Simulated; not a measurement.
# TiO2 (Pbcn): Ti_i (4-fold void), q = +2

How does the lattice of TiO2 (Pbcn) respond to Ti_i (4-fold void) at charge +2, and which states lie at the filling edge? The model is a cell of 96 host atoms with 1 Ti put in.

Method: plane-wave PAW DFT, r2SCAN; relaxation and single points of a defect supercell at fixed charge in a uniform background.

## (1) The starting structure

The cell holds 97 atoms: 33 Ti and 64 O. Cell: a = 9.092 Å, b = 11.028 Å, c = 9.789 Å, α = 90.0°, β = 90.0°, γ = 90.0°. It derives from TiO2 (space group Pbcn). Nearest the centre at fractional (0.312, 0.062, 0.378): Ti97 at 0.00 Å, O23 at 1.72 Å, O31 at 1.72 Å, O9 at 1.73 Å, Ti52 at 1.73 Å, O12 at 2.29 Å, O30 at 2.38 Å, O10 at 2.44 Å. The cell carries charge +2.

The host's dielectric constants go in as inputs: (8.12, 6.56, 7.66) for the electrons alone, (96.87, 32.60, 88.33) with the ions, computed on the host (DFPT, PBEsol, on the r2SCAN cell), and a cell off the functional's own equilibrium shifts the ionic part.

The cell's shortest repeat is 9.1 Å.

The run is spin-polarised, with the moment locked to 2 μB.

## (2) Geometry, r2SCAN

Each atom starts 0.05 Å or so off its site in a random direction. Forces are taken at one point at (¼, ¼, ¼). The cell holds 2 electrons fewer than the neutral one, with a uniform background that keeps it neutral on the whole. The moment is locked at 2 μB to get this spin state; other moments, where tried, are runs of their own.

qp2_M2.relax/input.yaml reads:

```yaml
crystal:
  lattice:
    - [9.09219236, 0.0, 0.0]
    - [0.0, 11.02767219, 0.0]
    - [0.0, 0.0, 9.78926936]
  atoms:
    - { symbol: Ti, position: [0.25, 0.33790918, 0.375] }
    - { symbol: Ti, position: [0.0, 0.41209082, 0.125] }
    - { symbol: Ti, position: [0.25, 0.16209082, 0.125] }
    - { symbol: Ti, position: [0.0, 0.08790918, 0.375] }
    - { symbol: O, position: [0.36443544, 0.30908056, 0.04041664] }
    - { symbol: O, position: [0.11443544, 0.44091944, 0.45958336] }
    - { symbol: O, position: [0.38556456, 0.44091944, 0.29041664] }
    - { symbol: O, position: [0.13556456, 0.30908056, 0.20958336] }
    - { symbol: O, position: [0.36443544, 0.19091944, 0.29041664] }
    - { symbol: O, position: [0.11443544, 0.05908056, 0.20958336] }
    - { symbol: O, position: [0.38556456, 0.05908056, 0.04041664] }
    - { symbol: O, position: [0.13556456, 0.19091944, 0.45958336] }
[... 2 atom lines left out ...]
    - { symbol: Ti, position: [0.25, 0.16209082, 0.625] }
[... 1 atom line left out ...]
    - { symbol: O, position: [0.36443544, 0.30908056, 0.54041664] }
[... 2 atom lines left out ...]
    - { symbol: O, position: [0.13556456, 0.30908056, 0.70958336] }
    - { symbol: O, position: [0.36443544, 0.19091944, 0.79041664] }
    - { symbol: O, position: [0.11443544, 0.05908056, 0.70958336] }
    - { symbol: O, position: [0.38556456, 0.05908056, 0.54041664] }
    - { symbol: O, position: [0.13556456, 0.19091944, 0.95958336] }
    - { symbol: Ti, position: [0.25, 0.83790918, 0.375] }
    - { symbol: Ti, position: [0.0, 0.91209082, 0.125] }
[... 2 atom lines left out ...]
    - { symbol: O, position: [0.36443544, 0.80908056, 0.04041664] }
    - { symbol: O, position: [0.11443544, 0.94091944, 0.45958336] }
    - { symbol: O, position: [0.38556456, 0.94091944, 0.29041664] }
    - { symbol: O, position: [0.13556456, 0.80908056, 0.20958336] }
    - { symbol: O, position: [0.36443544, 0.69091944, 0.29041664] }
[... 2 atom lines left out ...]
    - { symbol: O, position: [0.13556456, 0.69091944, 0.45958336] }
[... 1 atom line left out ...]
    - { symbol: Ti, position: [0.0, 0.91209082, 0.625] }
[... 2 atom lines left out ...]
    - { symbol: O, position: [0.36443544, 0.80908056, 0.54041664] }
    - { symbol: O, position: [0.11443544, 0.94091944, 0.95958336] }
    - { symbol: O, position: [0.38556456, 0.94091944, 0.79041664] }
    - { symbol: O, position: [0.13556456, 0.80908056, 0.70958336] }
[... 7 atom lines left out ...]
    - { symbol: Ti, position: [0.5, 0.08790918, 0.375] }
[... 3 atom lines left out ...]
    - { symbol: O, position: [0.63556456, 0.30908056, 0.20958336] }
    - { symbol: O, position: [0.86443544, 0.19091944, 0.29041664] }
    - { symbol: O, position: [0.61443544, 0.05908056, 0.20958336] }
[... 1 atom line left out ...]
    - { symbol: O, position: [0.63556456, 0.19091944, 0.45958336] }
[... 9 atom lines left out ...]
    - { symbol: O, position: [0.61443544, 0.05908056, 0.70958336] }
    - { symbol: O, position: [0.88556456, 0.05908056, 0.54041664] }
[... 1 atom line left out ...]
    - { symbol: Ti, position: [0.75, 0.83790918, 0.375] }
    - { symbol: Ti, position: [0.5, 0.91209082, 0.125] }
[... 3 atom lines left out ...]
    - { symbol: O, position: [0.61443544, 0.94091944, 0.45958336] }
    - { symbol: O, position: [0.88556456, 0.94091944, 0.29041664] }
    - { symbol: O, position: [0.63556456, 0.80908056, 0.20958336] }
[... 5 atom lines left out ...]
    - { symbol: Ti, position: [0.5, 0.91209082, 0.625] }
[... 10 atom lines left out ...]
    - { symbol: Ti, position: [0.312369, 0.062218, 0.378465] }
  host:
    repeats: [2, 2, 2]
    atoms:
      - { symbol: Ti, position: [0.5, 0.67581836, 0.75] }
      - { symbol: Ti, position: [0.0, 0.82418164, 0.25] }
      # ... 10 more atoms of the perfect host
total_charge: 2
basis:
  ecutwfc: 500
  xc_grid: 2
hamiltonian:
  xc: r2scan
  pseudopotentials: { kind: paw, paw: { folder: soft_1 } }
kpoints:
  mp_grid: { grid: [1, 1, 1], shift: [0.25, 0.25, 0.25] }
magnetization:
  spin_polarized: true
  initial_magnetization: 2
  spin_locking: { lock_magnetization: hard }
scf:
  occupations: { method: fixed }
  max_iter: 60
output:
  forces: true
  charged_corrections:
    epsilon: [8.12, 6.56, 7.66]
    static_epsilon: [96.87, 32.6, 88.33]
    defect_position: [0.312369, 0.062218, 0.378465]
relax:
  f_tol: 0.02
  max_steps: 80
  random_displacement: { amplitude: 0.05, seed: 9605 }
checkpoint:
  write: "../qp2_M2.relax.run"
  compress: false
  write_wavefunctions: true
  write_every: 100000
```

On the command line:

```console
dft run input.yaml --threads 5 --pin off --max-ram 37683MiB --backend cuda --events-out ev --progress --plain --runs-dir out
```

Numbers of over 12 decimals in the logs are rounded to 6 here.

Output:

```text
[... repeated set-up lines and file paths are left out, and long positions are rounded to six places ...]
Warning: This run holds its total moment fixed (magnetization.spin_locking.lock_magnetization: hard) and mixes its density by anderson or broyden (scf.mixing.algorithm, typed or taken by auto). [...]
Engine: dft, x86_64-unknown-linux-gnu
Pseudopotentials: kind: paw
Pseudopotential: Ti, paw, valence charge 12, recommended cutoff 500 eV (meta_gga), soft_1/Ti.paw
Pseudopotential: O, paw, valence charge 6, recommended cutoff 500 eV (meta_gga), soft_1/O.paw
Functional definition: r2SCAN
  parameter k0 = 0.174
  parameter k1 = 0.065
  parameter a1 = 4.9479
  exchange = r2scan_x(k0 = k0, k1 = k1, a1 = a1)
  correlation = r2scan_c
device memory: the entry about to start is reckoned to put 9.2 GiB on a device that reports 73.5 GiB free
GPU FFT provider: cuFFT
GPU libraries: cuBLAS 13.8.2, cuFFT 12.4.0, cuSOLVER 12.3.4
Crystal: 97 atoms, lattice volume = 981.528 Å³
Basis set: ecut = 500 eV, 24899 PW (Γ), exchange–correlation on 144×162×144 points (8 copies of the dense FFT grid, shifted against one another)
Bands: 487, of which v1, the nominal top of the filled ones, is band 389 counted from 1 (388 counted from 0)
Symmetry: 1 space group operations
k-points: 1
Non-local potential: Ti, projectors of the file, l = 0: 3, l = 1: 2, l = 2: 3, l = 3: 1
Non-local potential: O, projectors of the file, l = 0: 2, l = 1: 2, l = 2: 1
PAW form: soft (Blöchl's): semilocal exchange-correlation on the pseudo side does not see the compensation charge
PAW frozen core: Ti, regenerated for the run's functional (the file was generated under x = pbe(κ = 0.804, μ = 0.219515), c = pbe(β = 0.066725))
PAW frozen core: O, regenerated for the run's functional (the file was generated under x = pbe(κ = 0.804, μ = 0.219515), c = pbe(β = 0.066725))
PAW one-centre angular grid: Ti, 590 points (default); XC on 160 Gauss nodes
PAW one-centre angular grid: O, 302 points (default); XC on 160 Gauss nodes
Initial density: superposition of atomic densities (chi_scale 0.1, normalization cell, long waves kept (reshape's long-wave potential 0.42 eV rms))
Starting moments: Σ|m| = 2 μB on 97 of 97 sites
Initial wavefunctions: pseudopotential atomic-orbital guess
GPU buffer pool allocated for 419904 grid points (all kernels)
GPU transforms: local potential and band sums: pruned to the plane-wave sphere, on 72×81×72
Functional: x = r2scan, c = r2scan; τ floored in thin density (d = 2e-4 eV/Å³)
SCF iter   1: F=—  HF=-119214.784784 eV  |F-HF|=—  |Δ(HF+E_count)|=         —  Δρ=5.77e-2 (↑5.72e-2 ↓5.77e-2)  dr2=2.95e2  dr2_τ=3.50e0  dr2_m=2.09e-1  M=2.000 μB ∫|m|=2.083 μB  β_m=1.20  ethr=3.10e-3  ⟨swp⟩=4.0  Hψ=2636  notcnv=0  defer=190
preconditioner: auto → Resta (q_TF=auto, 2.625 Å⁻¹)  ε∞=7.3  [insulator: Δε(μ)=0.022 eV  Ē_g=10.674 eV  n_scr=286 (ndim 8)  ℏωp=26.9 eV  f_vac=0.000  ε∞_Penn≈7.3]
spin=Collinear: Resta preconditioning applied to the charge; magnetization (m = ρ↑ − ρ↓) channel mixes plain (no charge-response kernel on spin).
SCF iter   2: F=—  HF=-119195.004524 eV  |F-HF|=—  |Δ(HF+E_count)|=    1.98e1  Δρ=3.06e-2 (↑2.68e-2 ↓3.06e-2)  dr2=2.65e1  dr2_τ=9.86e-1  dr2_m=7.82e-1  M=2.000 μB ∫|m|=2.621 μB  β_m=1.20  ethr=3.10e-3  ⟨swp⟩=4.0  Hψ=1837  notcnv=0  defer=190  κ⁻¹=1.0e0(r=1)
SCF iter   3: F=—  HF=-119196.624488 eV  |F-HF|=—  |Δ(HF+E_count)|=    1.62e0  Δρ=1.84e-2 (↑1.82e-2 ↓1.84e-2)  dr2=1.10e1  dr2_τ=1.61e-1  dr2_m=1.58e-2  M=2.000 μB ∫|m|=2.302 μB  β_m=1.20  ethr=3.10e-3  ⟨swp⟩=2.0  Hψ=1793  notcnv=0  defer=188  κ⁻¹=2.4e-2(r=2)
SCF iter   4: F=—  HF=-119197.822755 eV  |F-HF|=—  |Δ(HF+E_count)|=    1.20e0  Δρ=1.12e-2 (↑1.11e-2 ↓1.12e-2)  dr2=3.84e0  dr2_τ=5.52e-2  dr2_m=6.40e-3  M=2.000 μB ∫|m|=2.122 μB  β_m=1.20  ethr=1.42e-3  ⟨swp⟩=2.0  Hψ=1760  notcnv=0  defer=188  κ⁻¹=3.5e-3(r=3)
SCF iter   5: F=—  HF=-119198.234299 eV  |F-HF|=—  |Δ(HF+E_count)|=   4.12e-1  Δρ=5.08e-3 (↑4.91e-3 ↓5.08e-3)  dr2=6.96e-1  dr2_τ=1.23e-2  dr2_m=1.20e-2  M=2.000 μB ∫|m|=2.113 μB  β_m=1.20  ethr=4.93e-4  ⟨swp⟩=3.0  Hψ=1542  notcnv=0  defer=191  κ⁻¹=1.3e-3(r=4)
SCF iter   6: F=—  HF=-119198.311965 eV  |F-HF|=—  |Δ(HF+E_count)|=   7.77e-2  Δρ=2.11e-3 (↑2.11e-3 ↓2.06e-3)  dr2=1.24e-1  dr2_τ=2.43e-3  dr2_m=9.79e-4  M=2.000 μB ∫|m|=2.113 μB  β_m=1.20  ethr=8.95e-5  ⟨swp⟩=2.0  Hψ=1827  notcnv=0  defer=189  κ⁻¹=2.0e-4(r=5)
SCF iter   7: F=—  HF=-119198.333001 eV  |F-HF|=—  |Δ(HF+E_count)|=   2.10e-2  Δρ=1.24e-3 (↑1.21e-3 ↓1.24e-3)  dr2=4.58e-2  dr2_τ=9.17e-4  dr2_m=3.87e-4  M=2.000 μB ∫|m|=2.113 μB  β_m=1.20  ethr=1.59e-5  ⟨swp⟩=3.0  Hψ=1445  notcnv=0  defer=192  κ⁻¹=7.1e-5(r=6)
SCF iter   8: F=—  HF=-119198.348714 eV  |F-HF|=—  |Δ(HF+E_count)|=   1.57e-2  Δρ=5.80e-4 (↑5.70e-4 ↓5.80e-4)  dr2=9.73e-3  dr2_τ=1.89e-4  dr2_m=6.02e-5  M=2.000 μB ∫|m|=2.114 μB  β_m=1.20  ethr=5.89e-6  ⟨swp⟩=3.0  Hψ=1574  notcnv=0  defer=192  κ⁻¹=1.1e-5(r=7)
SCF iter   9: F=—  HF=-119198.349900 eV  |F-HF|=—  |Δ(HF+E_count)|=   1.19e-3  Δρ=3.48e-4 (↑3.48e-4 ↓3.44e-4)  dr2=3.00e-3  dr2_τ=6.63e-5  dr2_m=2.38e-5  M=2.000 μB ∫|m|=2.114 μB  β_m=1.20  ethr=1.25e-6  ⟨swp⟩=2.0  Hψ=1756  notcnv=0  defer=192  κ⁻¹=3.9e-6(r=8)
SCF iter  10: F=—  HF=-119198.350477 eV  |F-HF|=—  |Δ(HF+E_count)|=   5.76e-4  Δρ=1.82e-4 (↑1.78e-4 ↓1.82e-4)  dr2=9.08e-4  dr2_τ=1.58e-5  dr2_m=3.09e-6  M=2.000 μB ∫|m|=2.114 μB  β_m=1.20  ethr=3.86e-7  ⟨swp⟩=2.0  Hψ=1568  notcnv=0  defer=192  κ⁻¹=2.9e-5(r=8)
SCF iter  11: F=—  HF=-119198.350620 eV  |F-HF|=—  |Δ(HF+E_count)|=   1.44e-4  Δρ=7.13e-5 (↑6.96e-5 ↓7.13e-5)  dr2=1.25e-4  dr2_τ=2.96e-6  dr2_m=1.77e-6  M=2.000 μB ∫|m|=2.113 μB  β_m=1.20  ethr=1.17e-7  ⟨swp⟩=2.0  Hψ=1567  notcnv=0  defer=192  κ⁻¹=1.2e-5(r=8)
SCF iter  12: F=—  HF=-119198.350659 eV  |F-HF|=—  |Δ(HF+E_count)|=   3.83e-5  Δρ=3.99e-5 (↑3.99e-5 ↓3.98e-5)  dr2=3.45e-5  dr2_τ=8.98e-7  dr2_m=2.57e-7  M=2.000 μB ∫|m|=2.113 μB  β_m=1.20  ethr=1.61e-8  ⟨swp⟩=2.0  Hψ=1380  notcnv=0  defer=192  κ⁻¹=1.1e-5(r=8)
SCF iter  13: F=-119198.350678 eV  HF=-119198.350674 eV  |F-HF|=3.81e-6  |Δ(HF+E_count)|=   1.54e-5  Δρ=2.00e-5 (↑1.96e-5 ↓2.00e-5)  dr2=7.86e-6  dr2_τ=2.19e-7  dr2_m=9.24e-8  M=2.000 μB ∫|m|=2.112 μB  ethr=1.29e-9  ⟨swp⟩=3.5  Hψ=2731  notcnv=0
SCF 1 converged in 13 iterations: F = -119198.350678 eV  dr2 = 7.86e-6
  greatest PAW one-centre occupation: 1.005 electrons in one spin orbital (limit 2), on the Ti atom at site 96 (counted from 0), in its partial waves of l = 1
[...]
SCF iter   4: F=—  HF=-119210.891390 eV  |F-HF|=—  |Δ(HF+E_count)|=   2.62e-5  Δρ=3.43e-5 (↑3.33e-5 ↓3.43e-5)  dr2=2.86e-5  dr2_τ=6.10e-7  dr2_m=1.25e-7  M=2.000 μB ∫|m|=2.284 μB  β_m=1.20  ethr=1.76e-8  ⟨swp⟩=2.5  Hψ=1526  notcnv=0  defer=168  κ⁻¹=3.1e-3(r=3)
SCF iter   5: F=—  HF=-119210.898402 eV  |F-HF|=—  |Δ(HF+E_count)|=   7.01e-3  Δρ=1.25e-5 (↑1.25e-5 ↓1.18e-5)  dr2=4.66e-6  dr2_τ=8.74e-8  dr2_m=3.92e-8  M=2.000 μB ∫|m|=2.285 μB  β_m=1.20  ethr=3.67e-9  ⟨swp⟩=2.0  Hψ=1525  notcnv=0  defer=168  κ⁻¹=4.9e-4(r=4)
SCF iter   6: F=—  HF=-119210.898402 eV  |F-HF|=—  |Δ(HF+E_count)|=   5.40e-7  Δρ=7.59e-6 (↑7.59e-6 ↓7.49e-6)  dr2=1.30e-6  dr2_τ=3.17e-8  dr2_m=2.22e-8  M=2.000 μB ∫|m|=2.285 μB  β_m=1.20  ethr=5.99e-10  ⟨swp⟩=2.5  Hψ=1514  notcnv=0  defer=168  κ⁻¹=2.1e-4(r=5)
SCF iter   7: F=—  HF=-119210.898402 eV  |F-HF|=—  |Δ(HF+E_count)|=   3.04e-7  Δρ=4.79e-6 (↑4.79e-6 ↓4.66e-6)  dr2=4.70e-7  dr2_τ=1.20e-8  dr2_m=3.80e-9  M=2.000 μB ∫|m|=2.285 μB  β_m=1.20  ethr=1.67e-10  ⟨swp⟩=2.0  Hψ=1511  notcnv=0  defer=168  κ⁻¹=4.7e-5(r=6)
SCF iter   8: F=—  HF=-119210.898403 eV  |F-HF|=—  |Δ(HF+E_count)|=   1.23e-7  Δρ=2.48e-6 (↑2.48e-6 ↓2.42e-6)  dr2=1.20e-7  dr2_τ=3.57e-9  dr2_m=2.04e-9  M=2.000 μB ∫|m|=2.285 μB  β_m=1.20  ethr=6.04e-11  ⟨swp⟩=2.0  Hψ=1525  notcnv=0  defer=168  κ⁻¹=1.6e-5(r=7)
SCF iter   9: F=-119210.898403 eV  HF=-119210.898403 eV  |F-HF|=4.22e-9  |Δ(HF+E_count)|=   4.85e-8  Δρ=1.02e-6 (↑1.02e-6 ↓9.97e-7)  dr2=2.86e-8  dr2_τ=6.37e-10  dr2_m=2.37e-10  M=2.000 μB ∫|m|=2.285 μB  ethr=1.29e-11  ⟨swp⟩=4.0  Hψ=2482  notcnv=0
SCF 8 converged in 9 iterations: F = -119210.898403 eV  dr2 = 2.86e-8
relax step   8: F+E_penalty+E_count = -119210.89840261 eV  Δ(F+E_penalty+E_count) = -1.232e-3 eV  max|allowed force component| = 1.108e-2 eV/Å  Δτ_max = 0.0040 Å  (9 SCF iters, accepted)
NSCF: frozen V_eff on 1 k-points
the band table was solved once a step of the walk had ended and its energy, with any forces and stress, was formed, with the checks that follow a solve (4652 applications of the Hamiltonian). They found nothing against the state; [...]
iter 1 solved again at ethr=3.71e-12 eV; its pass at ethr=3.10e-3 eV (dr2=2.89e-8 eV) is discarded
SCF iter   1: F=—  HF=-119210.898403 eV  |F-HF|=—  |Δ(HF+E_count)|=         —  Δρ=1.02e-6 (↑1.02e-6 ↓9.97e-7)  dr2=2.86e-8  dr2_τ=6.37e-10  dr2_m=2.36e-10  M=2.000 μB ∫|m|=2.285 μB  β_m=1.20  ethr=3.71e-12  ⟨swp⟩=2.0  Hψ=3486  notcnv=0
SCF iter   2: F=-119210.898403 eV  HF=-119210.898403 eV  |F-HF|=4.85e-9  |Δ(HF+E_count)|=   4.92e-9  Δρ=7.41e-7 (↑7.35e-7 ↓7.41e-7)  dr2=1.57e-8  dr2_τ=3.23e-10  dr2_m=4.14e-11  M=2.000 μB ∫|m|=2.285 μB  ethr=3.67e-12  ⟨swp⟩=2.5  Hψ=1715  notcnv=0
SCF 9 converged in 2 iterations: F = -119210.898403 eV  dr2 = 1.57e-8
NSCF: frozen V_eff on 1 k-points
the band table was solved once a step of the walk had ended and its energy, with any forces and stress, was formed, with the checks that follow a solve (3609 applications of the Hamiltonian). They found nothing against the state; [...]
SCF converged after 2 iterations
Stability not checked: this state was not tested for a lower state beside it, because the mixer in use, unlike msr1, does not test its closes by its own steps (another_mixer; see scf.mixing.algorithm and scf.lower_state_search)
Magnetization: 2.0000 μB (390.0000 up, 388.0000 down)
Absolute magnetization: 2.2876 μB (∫|ρ↑−ρ↓|, with the PAW one-centre terms)
Spin contamination: 0.0084 ħ² per cell (⟨S²⟩ above its minimum at these occupations)
Per-site moments (μB) at R_I (Å): [(0.018128, 0.762585), (0.00454736, 0.768268), (0.104476, 0.773418), [... 94 left out ...]
Free energy (F): -119210.898403 eV
Harris-Foulkes:  -119210.898403 eV  (|F-HF|=4.85e-9)
Internal energy: -119210.898403 eV  (E = F + TS)
E sigma→0 (E₀):  -119210.898403 eV
Fermi energy:    11.590747 (↑ 11.590747, ↓ 8.714493) eV
--- Per-component energies (eV) ---
  E_band       = -6848.523639
  E_kinetic    = 20074.492312
  E_local      = -50092.219633  (includes V_loc(G=0)·N_el)
  E_nonlocal   = 5148.616201
  E_hartree    = 18905.038221
  E_xc         = -8291.221939
  E_vxc        = -11911.951306  (∫ρ·V_xc dr)
  E_paw        = -45120.244340  (= ΣΔE_a)
  E_vpaw       = -8638.662313  (= ΣTr[D̂ρ^β])
  E_aug_tail   = 0.016595  (compensation charges beyond the density's cutoff)
  E_vtau       = 761.108146  (kinetic-family band-sum trace: ∫τ·v_τ [+ j·A + Jᵃ·Aᵃ] dr)
  E_ewald      = -59824.967528
  E_core_change = -10.408292  (= ΣΔE_core)
  E_smearing   = -0.000000  (= −TS)
  E_closure    = 0.000000  (closes the sum)
  E_deformation_potential = 39.084412  (in the stress; not in F)
  Σ components = -119210.898403   (vs F -119210.898403, Δ=0.00e0)
--- Forces (eV/Å), atoms counted from 1 ---
  atom   1  Ti     0.00137685     0.00515761     0.00569189
  atom   2  Ti     0.00073161     0.00279076    -0.00557957
  [... 6 atoms left out ...]
  atom   9  O     -0.00400137    -0.00306576    -0.00203788
  atom  10  O      0.00450166    -0.00017324     0.00170769
  [... 1 atom left out ...]
  atom  12  O      0.00168193    -0.00002859     0.00125512
  [... 2 atoms left out ...]
  atom  15  Ti    -0.00629653    -0.00561152    -0.00902057
  [... 7 atoms left out ...]
  atom  23  O      0.00328116    -0.00265681     0.00142255
  [... 1 atom left out ...]
  atom  25  Ti     0.00220072     0.00226148    -0.00397354
  [... 4 atoms left out ...]
  atom  30  O      0.00503962     0.00047021    -0.00133137
  atom  31  O     -0.00235977    -0.00078060     0.00088203
  [... 20 atoms left out ...]
  atom  52  Ti     0.00008302     0.00039776     0.00087136
  [... 44 atoms left out ...]
  atom  97  Ti    -0.00668283     0.00098614     0.00800246
  max |Σ_I F_I| component: 4.95e-3 eV/Å
--- Charged-cell corrections in eV (Makov–Payne, q = +2.000 e, ε = [96.870, 32.600, 88.330]) ---
  F (periodic)     = -119210.898403  (uncorrected; the corrections below are reported, never added to it)
  E_corr1          = +0.101681  (monopole, q²α_M/2ε̄L, of the cell on which ε is isotropic)
  F Makov-Payne    = -119210.796722  (F + E_corr1; no measured alignment; for a localised charge, not one spread in a band: unchecked)
  no potential alignment in this run, which stands beside a crystal: run the host's input off dft write-host-input, and read the two finished runs by dft place-levels (neither reads a slab, a wire or a sheet, whose cell leaves a vacuum)
--- Band table (eV) ---
  k-point 0 ↑: bands = ["-49.7755", "-49.6968", "-49.6930", "-49.6880", [... 479 left out ...] "13.8917", "13.9619", "14.0125", "14.1159"]
  k-point 0 ↓: bands = ["-49.7502", "-49.6821", "-49.6780", "-49.6723", [... 479 left out ...] "13.9779", "14.0434", "14.4715", "14.5438"]
--- Relaxed structure (8 steps of the walk, 8 accepted, 0 SCFs on fresh bases) ---
  F+E_penalty+E_count = -119210.89840261 eV   max|allowed force component| = 1.108e-2 eV/Å
  atoms:
    - { symbol: Ti, position: [0.250369, 0.340034, 0.374670] }
    - { symbol: Ti, position: [0.003000, 0.413323, 0.125243] }
    [... 6 atoms left out ...]
    - { symbol: O, position: [0.366261, 0.184807, 0.292465] }
    - { symbol: O, position: [0.117397, 0.062449, 0.215776] }
    [... 1 atom left out ...]
    - { symbol: O, position: [0.134544, 0.184623, 0.457018] }
    [... 2 atoms left out ...]
    - { symbol: Ti, position: [0.248037, 0.170248, 0.635883] }
    [... 7 atoms left out ...]
    - { symbol: O, position: [0.383115, 0.062521, 0.533976] }
    [... 1 atom left out ...]
    - { symbol: Ti, position: [0.250217, 0.810352, 0.374856] }
    [... 4 atoms left out ...]
    - { symbol: O, position: [0.114330, 0.939701, 0.460267] }
    - { symbol: O, position: [0.386422, 0.939677, 0.289118] }
    [... 20 atoms left out ...]
    - { symbol: Ti, position: [0.534982, 0.085853, 0.371938] }
    [... 44 atoms left out ...]
    - { symbol: Ti, position: [0.250494, 0.050888, 0.374591] }
```

Elapsed: 22 s, on 1 × NVIDIA H100 80GB HBM3 with 5 threads of AMD EPYC 7R13 (Zen 3), shared host; peak memory 3 GiB.

Relaxation path:

| step | energy less that of the first step (eV) | largest force component (eV/Å) |
| --- | --- | --- |
| 1 | 0.0000 | 24.1285 |
| 2 | -8.5031 | 13.2470 |
| 3 | -11.4060 | 4.1398 |
| 4 | -12.4175 | 0.6953 |
| 5 | -12.4891 | 0.4311 |
| 6 | -12.5416 | 0.1080 |
| 7 | -12.5465 | 0.0550 |
| 8 | -12.5477 | 0.0111 |

The atoms that moved most (Å, from the sites as typed, ahead of the random displacement, the mean shift of all atoms taken out):

| atom | dx | dy | dz | length |
| --- | --- | --- | --- | --- |
| Ti97 | -0.560 | -0.126 | -0.036 | 0.575 |
| Ti52 | 0.320 | -0.023 | -0.028 | 0.322 |
| Ti4 | -0.310 | -0.022 | 0.030 | 0.313 |
| Ti25 | 0.004 | -0.305 | 0.001 | 0.305 |
| Ti15 | -0.016 | 0.089 | 0.109 | 0.141 |
| Ti3 | 0.029 | 0.088 | -0.106 | 0.141 |
| Ti63 | -0.020 | 0.061 | 0.101 | 0.120 |
| Ti51 | 0.029 | 0.058 | -0.100 | 0.119 |

The largest force component ends at 0.0111 eV/Å, within the tolerance of 0.02 eV/Å. The energy fell by 12.55 eV, counted from the randomly displaced start.

Neighbours of Ti97 at the end:

| atom | distance (Å) |
| --- | --- |
| O31 | 1.932 |
| O30 | 1.934 |
| O10 | 1.974 |
| O23 | 1.976 |
| O9 | 1.984 |
| O12 | 1.984 |
| Ti52 | 2.615 |
| Ti4 | 2.619 |
| Ti25 | 2.653 |

[end of part 1 of 2]

[Logs are printed without paths, hosts, clocks, repeated set-up lines and the standing remarks that a program may print on its own settings, such as how far it seeks lower states.]

[Hosts, paths, dates, database ids (printed as entryN), source tags and the programs' standing remarks are cut or masked in the printed files.]

[A defect's name tells the site on which it was built; relaxed atoms can leave that site.]

[For some hosts the program warned that the k-mesh of the response run may be too coarse for force constants and the static dielectric constant; such warnings are not shown here.]
